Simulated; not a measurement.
## Al_Si in SiC (F-43m), charge +1

Wanted: the geometry of Al_Si at charge +1 in SiC (F-43m), and the states that it brings. We take a cell of 54 host atoms with 1 Si taken out and 1 Al put in.

Main program and level: unnamed code; plane-wave PAW DFT, r2SCAN; relaxation and single points of a defect supercell at fixed charge in a uniform background.

### Step 1. The starting structure

The cell holds 54 atoms: 26 Si, 27 C and 1 Al. Cell: a = 9.242 Å, b = 9.242 Å, c = 9.242 Å, α = 60.0°, β = 60.0°, γ = 60.0°. It derives from SiC (space group F-43m). Nearest the centre at fractional (0.333, 0.667, 0.667): Al35 at 0.00 Å, C30 at 1.89 Å, C34 at 1.89 Å, C36 at 1.89 Å, C18 at 1.89 Å, Si25 at 3.08 Å, Si23 at 3.08 Å, Si13 at 3.08 Å. The cell carries charge +1.

Known beforehand: the electronic dielectric constant, 7.06, and the static one, 10.43, computed on the host (DFPT, PBEsol, on the r2SCAN cell), and a cell off the functional's own equilibrium shifts the ionic part.

The cell's shortest repeat is 9.2 Å.

### Step 2. Relaxation, r2SCAN

Each atom starts 0.05 Å or so off its site in a random direction: a symmetric start keeps its symmetry, and would miss off-centre moves and Jahn–Teller distortions. Forces are taken on a 2×2×2 shifted mesh. The cell holds 1 electron fewer than the neutral one, with a uniform background that keeps it neutral on the whole.

qp1.relax/input.yaml

```yaml
crystal:
  lattice:
    - [0.0, 6.53488873, 6.53488873]
    - [6.53488873, 0.0, 6.53488873]
    - [6.53488873, 6.53488873, 0.0]
  atoms:
    - { symbol: Si, position: [0.0, 0.0, 0.0] }
    - { symbol: C, position: [0.08333333, 0.08333333, 0.08333333] }
    - { symbol: Si, position: [0.0, 0.0, 0.33333333] }
    - { symbol: C, position: [0.08333333, 0.08333333, 0.41666667] }
    - { symbol: Si, position: [0.0, 0.0, 0.66666667] }
    - { symbol: C, position: [0.08333333, 0.08333333, 0.75] }
    - { symbol: Si, position: [0.0, 0.33333333, 0.0] }
    - { symbol: C, position: [0.08333333, 0.41666667, 0.08333333] }
    - { symbol: Si, position: [0.0, 0.33333333, 0.33333333] }
    - { symbol: C, position: [0.08333333, 0.41666667, 0.41666667] }
    - { symbol: Si, position: [0.0, 0.33333333, 0.66666667] }
    - { symbol: C, position: [0.08333333, 0.41666667, 0.75] }
    - { symbol: Si, position: [0.0, 0.66666667, 0.0] }
    - { symbol: C, position: [0.08333333, 0.75, 0.08333333] }
    - { symbol: Si, position: [0.0, 0.66666667, 0.33333333] }
    - { symbol: C, position: [0.08333333, 0.75, 0.41666667] }
    - { symbol: Si, position: [0.0, 0.66666667, 0.66666667] }
    - { symbol: C, position: [0.08333333, 0.75, 0.75] }
    - { symbol: Si, position: [0.33333333, 0.0, 0.0] }
    - { symbol: C, position: [0.41666667, 0.08333333, 0.08333333] }
    - { symbol: Si, position: [0.33333333, 0.0, 0.33333333] }
    - { symbol: C, position: [0.41666667, 0.08333333, 0.41666667] }
    - { symbol: Si, position: [0.33333333, 0.0, 0.66666667] }
    - { symbol: C, position: [0.41666667, 0.08333333, 0.75] }
    - { symbol: Si, position: [0.33333333, 0.33333333, 0.0] }
    - { symbol: C, position: [0.41666667, 0.41666667, 0.08333333] }
    - { symbol: Si, position: [0.33333333, 0.33333333, 0.33333333] }
    - { symbol: C, position: [0.41666667, 0.41666667, 0.41666667] }
    - { symbol: Si, position: [0.33333333, 0.33333333, 0.66666667] }
    - { symbol: C, position: [0.41666667, 0.41666667, 0.75] }
    - { symbol: Si, position: [0.33333333, 0.66666667, 0.0] }
    - { symbol: C, position: [0.41666667, 0.75, 0.08333333] }
    - { symbol: Si, position: [0.33333333, 0.66666667, 0.33333333] }
    - { symbol: C, position: [0.41666667, 0.75, 0.41666667] }
    - { symbol: Al, position: [0.33333333, 0.66666667, 0.66666667] }
    - { symbol: C, position: [0.41666667, 0.75, 0.75] }
    - { symbol: Si, position: [0.66666667, 0.0, 0.0] }
    - { symbol: C, position: [0.75, 0.08333333, 0.08333333] }
    - { symbol: Si, position: [0.66666667, 0.0, 0.33333333] }
    - { symbol: C, position: [0.75, 0.08333333, 0.41666667] }
    - { symbol: Si, position: [0.66666667, 0.0, 0.66666667] }
    - { symbol: C, position: [0.75, 0.08333333, 0.75] }
    - { symbol: Si, position: [0.66666667, 0.33333333, 0.0] }
    - { symbol: C, position: [0.75, 0.41666667, 0.08333333] }
    - { symbol: Si, position: [0.66666667, 0.33333333, 0.33333333] }
    - { symbol: C, position: [0.75, 0.41666667, 0.41666667] }
    - { symbol: Si, position: [0.66666667, 0.33333333, 0.66666667] }
    - { symbol: C, position: [0.75, 0.41666667, 0.75] }
    - { symbol: Si, position: [0.66666667, 0.66666667, 0.0] }
    - { symbol: C, position: [0.75, 0.75, 0.08333333] }
    - { symbol: Si, position: [0.66666667, 0.66666667, 0.33333333] }
    - { symbol: C, position: [0.75, 0.75, 0.41666667] }
    - { symbol: Si, position: [0.66666667, 0.66666667, 0.66666667] }
    - { symbol: C, position: [0.75, 0.75, 0.75] }
  host:
    repeats: [3, 3, 3]
    atoms:
      - { symbol: Si, position: [0.0, 0.0, 0.0] }
      - { symbol: C, position: [0.25, 0.25, 0.25] }
total_charge: 1
basis:
  ecutwfc: 500
  xc_grid: 2
hamiltonian:
  xc: r2scan
  pseudopotentials: { kind: paw, paw: { folder: soft_1 } }
kpoints:
  mp_grid: { grid: [2, 2, 2], shift: [0.5, 0.5, 0.5] }
scf:
  occupations: { method: fixed }
  max_iter: 100
output:
  forces: true
  charged_corrections:
    epsilon: 7.06
    static_epsilon: 10.43
    defect_position: [0.333333, 0.666667, 0.666667]
relax:
  f_tol: 0.02
  max_steps: 80
  random_displacement: { amplitude: 0.05, seed: 8509 }
checkpoint:
  write: "../qp1.relax.run"
  compress: false
  write_wavefunctions: true
  write_every: 100000
```

Run with:

```sh
dft run input.yaml --threads 4 --pin off --max-ram 7536MiB --backend cpu --events-out ev --progress --plain --runs-dir out
```

Numbers of over 12 decimals in the logs are rounded to 6 here.

Output:

```text
[... repeated set-up lines and file paths are left out, and long positions are rounded to six places ...]
Engine: dft, x86_64-unknown-linux-gnu
Pseudopotentials: kind: paw
Pseudopotential: Si, paw, valence charge 4, recommended cutoff 500 eV (meta_gga), soft_1/Si.paw
Pseudopotential: C, paw, valence charge 4, recommended cutoff 500 eV (meta_gga), soft_1/C.paw
Pseudopotential: Al, paw, valence charge 3, recommended cutoff 500 eV (meta_gga), soft_1/Al.paw
Functional definition: r2SCAN
  parameter k0 = 0.174
  parameter k1 = 0.065
  parameter a1 = 4.9479
  exchange = r2scan_x(k0 = k0, k1 = k1, a1 = a1)
  correlation = r2scan_c
Crystal: 54 atoms, lattice volume = 558.142 Å³
Basis set: ecut = 500 eV, 14163 PW (Γ), exchange–correlation on 144×144×144 points (8 copies of the dense FFT grid, shifted against one another)
Bands: 161, of which v1, the nominal top of the filled ones, is band 107 counted from 1 (106 counted from 0)
Symmetry: 1 space group operations
k-points: 4 of 8 (time reversal used)
Non-local potential: Si, projectors of the file, l = 0: 2, l = 1: 2, l = 2: 1
Non-local potential: C, projectors of the file, l = 0: 2, l = 1: 2, l = 2: 1
Non-local potential: Al, projectors of the file, l = 0: 2, l = 1: 2, l = 2: 1
PAW form: soft (Blöchl's): semilocal exchange-correlation on the pseudo side does not see the compensation charge
PAW frozen core: Si, regenerated for the run's functional (the file was generated under x = pbe(κ = 0.804, μ = 0.219515), c = pbe(β = 0.066725))
PAW frozen core: C, regenerated for the run's functional (the file was generated under x = pbe(κ = 0.804, μ = 0.219515), c = pbe(β = 0.066725))
PAW frozen core: Al, regenerated for the run's functional (the file was generated under x = pbe(κ = 0.804, μ = 0.219515), c = pbe(β = 0.066725))
PAW one-centre angular grid: Si, 302 points (default); XC on 160 Gauss nodes
PAW one-centre angular grid: C, 302 points (default); XC on 219 of its mesh's 2255 points in the sphere
PAW one-centre angular grid: Al, 302 points (default); XC on 160 Gauss nodes
Initial density: superposition of atomic densities (chi_scale 0.1, normalization cell, long waves kept (reshape's long-wave potential 0.03 eV rms))
Initial wavefunctions: pseudopotential atomic-orbital guess
Functional: x = r2scan, c = r2scan; τ floored in thin density (d = 2e-4 eV/Å³)
SCF iter   1: F=—  HF=-24002.801509 eV  |F-HF|=—  |Δ(HF+E_count)|=         —  Δρ=1.34e-1  dr2=1.25e2  dr2_τ=1.37e1  ethr=3.10e-3  ⟨swp⟩=4.8  Hψ=2250  notcnv=0  defer=206
preconditioner: auto → Resta (q_TF=auto, 2.325 Å⁻¹)  ε∞=3.9  [insulator: Δε(μ)=0.017 eV  Ē_g=13.562 eV  n_scr=112 (ndim 8)  ℏωp=23.0 eV  f_vac=0.000  ε∞_Penn≈3.9]
SCF iter   2: F=—  HF=-23971.414972 eV  |F-HF|=—  |Δ(HF+E_count)|=    3.14e1  Δρ=4.92e-2  dr2=1.29e1  dr2_τ=1.41e0  ethr=3.10e-3  ⟨swp⟩=3.2  Hψ=1391  notcnv=0  defer=206
SCF iter   3: F=—  HF=-23972.076233 eV  |F-HF|=—  |Δ(HF+E_count)|=   6.61e-1  Δρ=1.91e-2  dr2=1.42e0  dr2_τ=6.32e-2  ethr=3.10e-3  ⟨swp⟩=2.0  Hψ=863  notcnv=0  defer=206
SCF iter   4: F=—  HF=-23972.421394 eV  |F-HF|=—  |Δ(HF+E_count)|=   3.45e-1  Δρ=7.74e-3  dr2=7.91e-1  dr2_τ=5.38e-2  ethr=6.66e-4  ⟨swp⟩=3.0  Hψ=810  notcnv=0  defer=208
SCF iter   5: F=—  HF=-23972.317770 eV  |F-HF|=—  |Δ(HF+E_count)|=   1.04e-1  Δρ=1.53e-3  dr2=1.82e-2  dr2_τ=1.09e-3  ethr=3.70e-4  ⟨swp⟩=3.0  Hψ=733  notcnv=0  defer=208
SCF iter   6: F=—  HF=-23972.317920 eV  |F-HF|=—  |Δ(HF+E_count)|=   1.50e-4  Δρ=6.50e-4  dr2=3.04e-3  dr2_τ=2.88e-4  ethr=8.50e-6  ⟨swp⟩=3.5  Hψ=868  notcnv=0  defer=208
SCF iter   7: F=—  HF=-23972.317873 eV  |F-HF|=—  |Δ(HF+E_count)|=   4.61e-5  Δρ=2.00e-4  dr2=2.65e-4  dr2_τ=2.28e-5  ethr=1.42e-6  ⟨swp⟩=2.2  Hψ=742  notcnv=0  defer=208
SCF iter   8: F=—  HF=-23972.317928 eV  |F-HF|=—  |Δ(HF+E_count)|=   5.43e-5  Δρ=7.76e-5  dr2=5.80e-5  dr2_τ=4.16e-6  ethr=1.24e-7  ⟨swp⟩=2.0  Hψ=821  notcnv=0  defer=208
SCF iter   9: F=-23972.317925 eV  HF=-23972.317926 eV  |F-HF|=7.85e-7  |Δ(HF+E_count)|=   2.11e-6  Δρ=2.46e-5  dr2=3.70e-6  dr2_τ=2.57e-7  ethr=4.67e-9  ⟨swp⟩=3.2  Hψ=2199  notcnv=0
SCF 1 converged in 9 iterations: F = -23972.317925 eV  dr2 = 3.70e-6
  greatest PAW one-centre occupation: 0.670 electrons in one spin orbital (limit 2), on the C atom at site 17 (counted from 0), in its partial waves of l = 0
relax step   1: F+E_penalty+E_count = -23972.31792486 eV  Δ(F+E_penalty+E_count) = +0.000e0 eV  max|allowed force component| = 3.293e0 eV/Å  Δτ_max = 0.0000 Å  (9 SCF iters, dr2 threshold 1.00e-5 eV, accepted)
[... the SCF cycles and remarks between the steps are left out from here to the last step ...]
relax step   2: F+E_penalty+E_count = -23974.05092978 eV  Δ(F+E_penalty+E_count) = -1.733e0 eV  max|allowed force component| = 1.643e0 eV/Å  Δτ_max = 0.0810 Å  (6 SCF iters, dr2 threshold 1.00e-4 eV, accepted)
relax step   3: F+E_penalty+E_count = -23974.62936247 eV  Δ(F+E_penalty+E_count) = -5.784e-1 eV  max|allowed force component| = 1.759e-1 eV/Å  Δτ_max = 0.0722 Å  (6 SCF iters, dr2 threshold 1.00e-4 eV, accepted)
relax step   4: F+E_penalty+E_count = -23974.61047282 eV  Δ(F+E_penalty+E_count) = +1.889e-2 eV  max|allowed force component| = 4.074e-1 eV/Å  Δτ_max = 0.0323 Å  (7 SCF iters, dr2 threshold 1.93e-6 eV, rejected (line search))
SCF iter   1: F=—  HF=-23974.638000 eV  |F-HF|=—  |Δ(HF+E_count)|=         —  Δρ=1.42e-3  dr2=1.31e-2  dr2_τ=6.73e-3  ethr=5.40e-5  ⟨swp⟩=5.0  Hψ=1273  notcnv=0  defer=206
SCF iter   2: F=—  HF=-23974.636480 eV  |F-HF|=—  |Δ(HF+E_count)|=   1.52e-3  Δρ=7.79e-4  dr2=4.24e-3  dr2_τ=2.50e-4  ethr=6.14e-6  ⟨swp⟩=3.0  Hψ=980  notcnv=0  defer=208
SCF iter   3: F=—  HF=-23974.635939 eV  |F-HF|=—  |Δ(HF+E_count)|=   5.42e-4  Δρ=4.82e-4  dr2=1.80e-3  dr2_τ=1.19e-4  ethr=1.98e-6  ⟨swp⟩=2.0  Hψ=668  notcnv=0  defer=206
SCF iter   4: F=—  HF=-23974.635733 eV  |F-HF|=—  |Δ(HF+E_count)|=   2.06e-4  Δρ=9.95e-5  dr2=4.69e-5  dr2_τ=9.04e-6  ethr=8.43e-7  ⟨swp⟩=2.2  Hψ=737  notcnv=0  defer=206
SCF iter   5: F=—  HF=-23974.635507 eV  |F-HF|=—  |Δ(HF+E_count)|=   2.26e-4  Δρ=4.77e-5  dr2=8.68e-6  dr2_τ=4.10e-7  ethr=2.19e-8  ⟨swp⟩=2.0  Hψ=815  notcnv=0  defer=191
SCF iter   6: F=—  HF=-23974.635511 eV  |F-HF|=—  |Δ(HF+E_count)|=   3.60e-6  Δρ=2.18e-5  dr2=4.72e-6  dr2_τ=2.96e-7  ethr=4.06e-9  ⟨swp⟩=2.0  Hψ=794  notcnv=0  defer=191
SCF iter   7: F=—  HF=-23974.635510 eV  |F-HF|=—  |Δ(HF+E_count)|=   1.29e-7  Δρ=4.76e-6  dr2=1.84e-7  dr2_τ=1.53e-8  ethr=2.21e-9  ⟨swp⟩=2.2  Hψ=690  notcnv=0  defer=191
SCF iter   8: F=-23974.635511 eV  HF=-23974.635510 eV  |F-HF|=3.91e-9  |Δ(HF+E_count)|=   2.14e-8  Δρ=1.32e-6  dr2=7.50e-9  dr2_τ=3.96e-10  ethr=4.67e-11  ⟨swp⟩=4.8  Hψ=1948  notcnv=0
SCF 5 converged in 8 iterations: F = -23974.635511 eV  dr2 = 7.50e-9
relax step   5: F+E_penalty+E_count = -23974.63551050 eV  Δ(F+E_penalty+E_count) = -6.148e-3 eV  max|allowed force component| = 1.402e-2 eV/Å  Δτ_max = 0.0104 Å  (8 SCF iters, accepted)
NSCF: frozen V_eff on 4 k-points
the band table was solved once a step of the walk had ended and its energy, with any forces and stress, was formed, with the checks that follow a solve (3839 applications of the Hamiltonian). They found nothing against the state; [...]
iter 1 solved again at ethr=3.49e-12 eV; its pass at ethr=3.10e-3 eV (dr2=7.48e-9 eV) is discarded
SCF iter   1: F=—  HF=-23974.635510 eV  |F-HF|=—  |Δ(HF+E_count)|=         —  Δρ=1.32e-6  dr2=7.51e-9  dr2_τ=3.96e-10  ethr=3.49e-12  ⟨swp⟩=1.0  Hψ=1800  notcnv=0
SCF iter   2: F=-23974.635511 eV  HF=-23974.635511 eV  |F-HF|=1.74e-9  |Δ(HF+E_count)|=   3.33e-9  Δρ=7.96e-7  dr2=2.76e-9  dr2_τ=7.77e-11  ethr=3.49e-12  ⟨swp⟩=3.0  Hψ=1348  notcnv=0
SCF 6 converged in 2 iterations: F = -23974.635511 eV  dr2 = 2.76e-9
NSCF: frozen V_eff on 4 k-points
the band table was solved once a step of the walk had ended and its energy, with any forces and stress, was formed, with the checks that follow a solve (2419 applications of the Hamiltonian). They found nothing against the state; [...]
SCF converged after 2 iterations
Free energy (F): -23974.635511 eV
Harris-Foulkes:  -23974.635511 eV  (|F-HF|=1.74e-9)
Internal energy: -23974.635511 eV  (E = F + TS)
E sigma→0 (E₀):  -23974.635511 eV
Fermi energy:    9.307071 eV
--- Per-component energies (eV) ---
  E_band       = 668.846296
  E_kinetic    = 3572.976824
  E_local      = -2576.939577  (includes V_loc(G=0)·N_el)
  E_nonlocal   = 1176.607996
  E_hartree    = 874.149740
  E_xc         = -2709.285180
  E_vxc        = -3144.362360  (∫ρ·V_xc dr)
  E_paw        = -16693.849526  (= ΣΔE_a)
  E_vpaw       = -254.123379  (= ΣTr[D̂ρ^β])
  E_aug_tail   = 0.000380  (compensation charges beyond the density's cutoff)
  E_vtau       = 146.386931  (kinetic-family band-sum trace: ∫τ·v_τ [+ j·A + Jᵃ·Aᵃ] dr)
  E_ewald      = -7615.579904
  E_core_change = -2.716264  (= ΣΔE_core)
  E_smearing   = -0.000000  (= −TS)
  E_closure    = -0.000000  (closes the sum)
  E_deformation_potential = 18.074162  (in the stress; not in F)
  Σ components = -23974.635511   (vs F -23974.635511, Δ=0.00e0)
--- Forces (eV/Å), atoms counted from 1 ---
  atom   1  Si    -0.00238617    -0.00064674     0.00171277
  atom   2  C     -0.00229591     0.00245987     0.00603227
  [... 2 atoms left out ...]
  atom   5  Si     0.00151097     0.00126792     0.00440703
  [... 7 atoms left out ...]
  atom  13  Si    -0.00018089     0.01166989    -0.00088851
  [... 4 atoms left out ...]
  atom  18  C      0.00659810    -0.00761373     0.00281206
  [... 4 atoms left out ...]
  atom  23  Si     0.00110499    -0.00076848    -0.00025325
  [... 6 atoms left out ...]
  atom  30  C     -0.00919031     0.00820201    -0.00100578
  atom  31  Si     0.00034749    -0.00206221     0.00242392
  [... 2 atoms left out ...]
  atom  34  C     -0.00112455    -0.00710616     0.00897124
  atom  35  Al     0.00757238     0.00704939     0.00768168
  atom  36  C     -0.00992705    -0.00883201    -0.00272648
  [... 16 atoms left out ...]
  atom  53  Si     0.00373440    -0.00859262    -0.00057282
  [... 1 atom left out ...]
  max |Σ_I F_I| component: 7.90e-3 eV/Å
--- Charged-cell corrections in eV (Makov–Payne, q = +1.000 e, ε = 10.430) ---
  F (periodic)     = -23974.635511  (uncorrected; the corrections below are reported, never added to it)
  E_corr1          = +0.242156  (monopole, q²α_M/2εL)
  F Makov-Payne    = -23974.393354  (F + E_corr1; no measured alignment; for a localised charge, not one spread in a band: unchecked)
  no potential alignment in this run, which stands beside a crystal: run the host's input off dft write-host-input, and read the two finished runs by dft place-levels (neither reads a slab, a wire or a sheet, whose cell leaves a vacuum)
--- Band table (eV) ---
  k-point 0: bands = ["-6.7071", "-5.6220", "-4.9601", "-4.9586", [... 153 left out ...] "17.9641", "17.9894", "18.0022", "18.2779"]
  k-point 1: bands = ["-6.3443", "-5.9725", "-5.6121", "-5.2931", [... 153 left out ...] "17.9320", "17.9564", "18.0047", "18.1006"]
  [... further k-points left out ...]
--- Relaxed structure (5 steps of the walk, 4 accepted, 0 SCFs on fresh bases) ---
  F+E_penalty+E_count = -23974.63551050 eV   max|allowed force component| = 1.402e-2 eV/Å
  atoms:
    - { symbol: Si, position: [-0.000458, 0.000158, -0.000167] }
    - { symbol: C, position: [0.082343, 0.083485, 0.083144] }
    [... 2 atoms left out ...]
    - { symbol: Si, position: [-4.412823056990697e-6, 0.000597, 0.666216] }
    [... 7 atoms left out ...]
    - { symbol: Si, position: [0.000174, 0.666425, 0.000286] }
    [... 4 atoms left out ...]
    - { symbol: C, position: [0.068417, 0.754438, 0.753943] }
    [... 4 atoms left out ...]
    - { symbol: Si, position: [0.333738, -0.001019, 0.667395] }
    [... 6 atoms left out ...]
    - { symbol: C, position: [0.418715, 0.404812, 0.753664] }
    - { symbol: Si, position: [0.333776, 0.667665, -0.001347] }
    [... 2 atoms left out ...]
    - { symbol: C, position: [0.418833, 0.754256, 0.403997] }
    - { symbol: Al, position: [0.333883, 0.666980, 0.666853] }
    - { symbol: C, position: [0.418252, 0.753411, 0.752943] }
    [... 16 atoms left out ...]
    - { symbol: Si, position: [0.664605, 0.667807, 0.667623] }
    [... 1 atom left out ...]
```

Wall time 2.8 min (4 threads of Intel Xeon Platinum 8259CL at 2.50GHz (Skylake/Cascade Lake), shared host); peak memory 2.8 GiB.

Step by step:

```tsv
step	energy less that of the first step (eV)	largest force component (eV/Å)
1	0.0000	3.2933
2	-1.7330	1.6429
3	-2.3114	0.1759
4	-2.2925	0.4074
5	-2.3176	0.0140
```

Relaxation step 4 was tried and not accepted.

The atoms that moved most (Å, from the sites as typed, ahead of the random displacement, the mean shift of all atoms taken out):

```tsv
atom	dx	dy	dz	length
C18	0.054	-0.065	-0.064	0.106
C34	-0.056	-0.062	0.047	0.095
C30	-0.054	0.044	-0.060	0.092
C36	0.041	0.037	0.037	0.066
Al35	0.003	0.012	0.010	0.016
Si23	-0.002	0.014	0.001	0.015
Si31	-0.003	0.001	0.014	0.014
Si53	0.013	0.000	-0.001	0.013
```

The largest force component ends at 0.0140 eV/Å, within the tolerance of 0.02 eV/Å. The energy fell by 2.32 eV, counted from the randomly displaced start.

Neighbours of Al35 at the end:

```tsv
atom	distance (Å)
C36	1.938
C30	1.978
C34	1.984
C18	2.003
Si53	3.064
Si31	3.069
Si23	3.070
Si47	3.071
Si51	3.072
Si25	3.079
Si21	3.081
Si13	3.083
Si5	3.084
Si29	3.092
Si33	3.093
Si17	3.099
```

(Continued in part 2 of 2.)

[Logs are printed without paths, hosts, clocks, repeated set-up lines and the standing remarks that a program may print on its own settings, such as how far it seeks lower states.]

[Hosts, paths, dates, database ids (printed as entryN), source tags and the programs' standing remarks are cut or masked in the printed files.]

[A defect's name tells the site on which it was built; relaxed atoms can leave that site.]

[For some hosts the program warned that the k-mesh of the response run may be too coarse for force constants and the static dielectric constant; such warnings are not shown here.]
